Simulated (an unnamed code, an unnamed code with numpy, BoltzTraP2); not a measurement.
# Band extrema and thermoelectric coefficients of C (Diamond), part 2 of 2

How do electrons and holes move in C (Diamond)? Find the band edges, their curvature and the transport coefficients against doping.

unnamed code; DFT PBE, scalar-relativistic, plane waves, PAW.

So far. Step 7 (Curvature at the band edges): The refined gap is 4.136 eV, 24 meV under the value on the ground-state mesh, which misses an extremum. The valence top is threefold here, which spin–orbit coupling would split. Step 8 (Boltzmann transport at constant relaxation time): The thermal density-of-states mass of electrons, 1.6 mₑ, agrees with 1.7 mₑ from the curvature and the valley count.

## 9. BoltzTraP2 (continued)

Resolved: 1.6 or more steps of the interpolation mesh to the thermal or Fermi wavevector, and some 400 points in the thermal shell; interpolated between the rows of .condtens and .halltens to the stated doping; x, y and z agree. Transport, by row:

| T (K) | doping (cm^-3, + holes) | mu - E_VBM (eV) | S x (uV/K) | sigma/tau x (1/(Ω m s)) | kappa_e/tau x (W/(m K s)) | R_H xyz, B along z (cm³/C) | resolved by the mesh |
| --- | --- | --- | --- | --- | --- | --- | --- |
| 300 | -1.00e21 | 4.341 | -48.7 | 6.54e19 | 4.46e14 | -0.0053 | no |
| 300 | -3.00e20 | 4.225 | -101.3 | 2.03e19 | 1.27e14 | -0.0176 | no |
| 300 | -1.00e20 | 4.169 | -177.4 | 6.96e18 | 4.07e13 | -0.0527 | no |
| 300 | -3.00e19 | 4.127 | -271.6 | 2.12e18 | 1.18e13 | -0.175 | no |
| 300 | -1.00e19 | 4.095 | -364.2 | 7.05e17 | 3.84e12 | -0.529 | no |
| 300 | -1.00e18 | 4.034 | -562.1 | 7.03e16 | 3.77e11 | -5.32 | no |
| 300 | 1.00e18 | 0.0849 | 521.6 | 5.98e16 | 4.03e11 | 7.13 | no |
| 300 | 1.00e19 | 0.0222 | 325.8 | 6.10e17 | 4.13e12 | 0.705 | no |
| 300 | 3.00e19 | -0.0123 | 238.1 | 1.85e18 | 1.28e13 | 0.231 | no |
| 300 | 1.00e20 | -0.059 | 164.1 | 5.90e18 | 4.10e13 | 0.0679 | no |
| 300 | 3.00e20 | -0.1199 | 97.1 | 1.84e19 | 1.02e14 | 0.0216 | no |
| 300 | 1.00e21 | -0.2621 | 44.6 | 6.10e19 | 3.93e14 | 0.0055 | no |
| 600 | -1.00e21 | 4.331 | -99.5 | 6.43e19 | 8.31e14 | -0.00532 | no |
| 600 | -3.00e20 | 4.201 | -175.9 | 1.98e19 | 2.38e14 | -0.0178 | no |
| 600 | -1.00e20 | 4.124 | -260.7 | 6.69e18 | 7.67e13 | -0.0533 | no |
| 600 | -3.00e19 | 4.054 | -360.8 | 2.02e18 | 2.27e13 | -0.177 | no |
| 600 | -1.00e19 | 3.995 | -454.4 | 6.75e17 | 7.53e12 | -0.532 | no |
| 600 | -1.00e18 | 3.875 | -652.3 | 6.76e16 | 7.49e11 | -5.32 | no |
| 600 | 1.00e18 | 0.2346 | 629.3 | 5.96e16 | 6.74e11 | 6.55 | yes |
| 600 | 1.00e19 | 0.1141 | 431.8 | 5.96e17 | 6.75e12 | 0.653 | yes |
| 600 | 3.00e19 | 0.0542 | 339.1 | 1.79e18 | 2.02e13 | 0.217 | yes |
| 600 | 1.00e20 | -0.0181 | 241.3 | 5.93e18 | 6.65e13 | 0.064 | yes |
| 600 | 3.00e20 | -0.1014 | 156.7 | 1.77e19 | 2.03e14 | 0.0205 | no |
| 600 | 1.00e21 | -0.2543 | 78.4 | 5.81e19 | 7.40e14 | 0.00556 | no |
| 900 | -1.00e21 | 4.312 | -136.7 | 6.36e19 | 1.16e15 | -0.00529 | no |
| 900 | -3.00e20 | 4.162 | -224.1 | 1.94e19 | 3.37e14 | -0.0177 | yes |
| 900 | -1.00e20 | 4.06 | -313.2 | 6.54e18 | 1.11e14 | -0.0533 | yes |
| 900 | -3.00e19 | 3.961 | -414.9 | 1.97e18 | 3.30e13 | -0.177 | yes |
| 900 | -1.00e19 | 3.874 | -508.9 | 6.57e17 | 1.10e13 | -0.532 | yes |
| 900 | -1.00e18 | 3.694 | -707 | 6.58e16 | 1.09e12 | -5.33 | yes |
| 900 | 1.00e18 | 0.4069 | 681.2 | 5.87e16 | 9.33e11 | 6.19 | yes |
| 900 | 1.00e19 | 0.2273 | 483.2 | 5.87e17 | 9.37e12 | 0.618 | yes |
| 900 | 3.00e19 | 0.1397 | 389.3 | 1.76e18 | 2.81e13 | 0.205 | yes |
| 900 | 1.00e20 | 0.0382 | 287.8 | 5.85e18 | 9.43e13 | 0.061 | yes |
| 900 | 3.00e20 | -0.0697 | 198.7 | 1.74e19 | 2.90e14 | 0.0198 | yes |
| 900 | 1.00e21 | -0.2407 | 111.3 | 5.69e19 | 1.04e15 | 0.00557 | yes |

Where its mesh resolves the carriers it lies within 3 µV/K of the own sums, in the mean over directions.

## 10. Transport again, with the gap or the interpolation changed

A gap that is too small overstates the minority carriers when hot, so the conduction bands are shifted up rigidly.

This step: DFT PBE, scalar-relativistic, plane waves, PAW (unnamed code with numpy post-processing).

Numbers from this step:

| Quantity | Value |
| --- | --- |
| gap used | 5.5 eV |

Mean of the diagonal. Table of Seebeck coefficient by n-type doping:

| n-type doping (cm^-3) | 300 K (μV/K) | 600 K (μV/K) | 900 K (μV/K) |
| --- | --- | --- | --- |
| 1.0e17 | -757 | -851 | -906 |
| 1.0e18 | -559 | -653 | -708 |
| 3.0e18 | -464 | -558 | -613 |
| 1.0e19 | -362 | -455 | -510 |
| 3.0e19 | -270 | -361 | -415 |
| 1.0e20 | - | -262 | -314 |
| 3.0e20 | -106 | -177 | -224 |
| 1.0e21 | -53.1 | -99.5 | -137 |

Mean of the diagonal. Table of Seebeck coefficient by p-type doping:

| p-type doping (cm^-3) | 300 K (μV/K) | 600 K (μV/K) | 900 K (μV/K) |
| --- | --- | --- | --- |
| 1.0e17 | 712 | 825 | 878 |
| 1.0e18 | 514 | 627 | 680 |
| 3.0e18 | 420 | 533 | 586 |
| 1.0e19 | 320 | 430 | 482 |
| 3.0e19 | 236 | 337 | 388 |
| 1.0e20 | 160 | 240 | 287 |
| 3.0e20 | 97.6 | 157 | 198 |
| 1.0e21 | 40.6 | 77.9 | 111 |

Settings: bands on 24×24×24 points, 2526 star functions (5 a point), sums on 120×120×120; conduction bands shifted by 1.36 eV, to a gap of 5.50 eV (a typed value near the measured gaps).

For p-type 1e18 cm⁻³ at 900 K the Seebeck coefficient goes from 680 to 680 µV/K.

## 11. What came out

| Item | Value |
| --- | --- |
| gap | 4.136 eV, indirect |
| valence-band maximum | Γ |
| conduction-band minimum | Γ–X at 0.73 |
| electron masses (mₑ) | 0.289, 0.289, 1.64 |
| electron valleys | 6 |
| hole masses along [100], from the top branch down (mₑ) | 0.514, 0.295, 0.295 |
| hole masses along [111], from the top branch down (mₑ) | 0.691, 0.691, 0.171 |
| Seebeck coefficient at 300 K, n-type 1e19 cm⁻³ (x, y, z) | -362, -362, -362 µV/K |
| Seebeck coefficient at 300 K, p-type 1e19 cm⁻³ (x, y, z) | 320, 320, 320 µV/K |

What this shows: C (Diamond) has an indirect gap of 4.14 eV at this level, from Γ to Γ–X at 0.73, with conductivity masses of 0.40 mₑ (from the curvature) for electrons and 0.44 mₑ (thermal average) for holes. The conduction valley is strongly anisotropic: its heaviest mass is 5.7 times its lightest. The valence top is 3-fold degenerate, so holes have several branches whose masses depend on direction. BoltzTraP2 and the finer own interpolation differ by 1 µV/K in the median over 15 shared points, 2 at most. Between 1e17 and 1e18 cm⁻³ the Seebeck coefficient of holes falls by 198 µV/K, the (k/e) ln 10 = 198 µV/K a decade of a non-degenerate gas. At 300 K and 1e18 cm⁻³ the holes give a Lorenz number of 2.27e-8 V²/K², against 1.86e-8 for one parabolic band: non-parabolic or further bands raise it, and so does an edge that the interpolation resolves poorly, so the value is rough. Semilocal functionals usually give gaps that are too small, and light masses that are too light along with them. The cell is held at the given size, where this functional leaves a pressure of 1.8 GPa; gaps, masses and elastic constants belong to that cell. Without spin–orbit coupling the valence top is threefold; the coupling would split off one band and change the heavy-hole masses.

Measured cost of this study's runs, whether or not they are used above (PBE, C, 2 atoms), all on 4 threads of Arm Neoverse V1, shared host:

| program | run | k-mesh | cutoff | dense mesh | wall time |
| --- | --- | --- | --- | --- | --- |
| unnamed code | SCF | 12×12×12 | 420 eV | – | 0.46 s |
| unnamed code | SCF, dense-mesh levels and bands, from a saved state | 12×12×12 | 420 eV | 24×24×24 | 1 s |
| BoltzTraP2 | BoltzTraP2 interpolation and integration | – | – | 24×24×24 | 11 s |

[Hosts, paths, dates, database ids (printed as entryN), source tags and the programs' standing remarks are cut or masked in the printed files.]
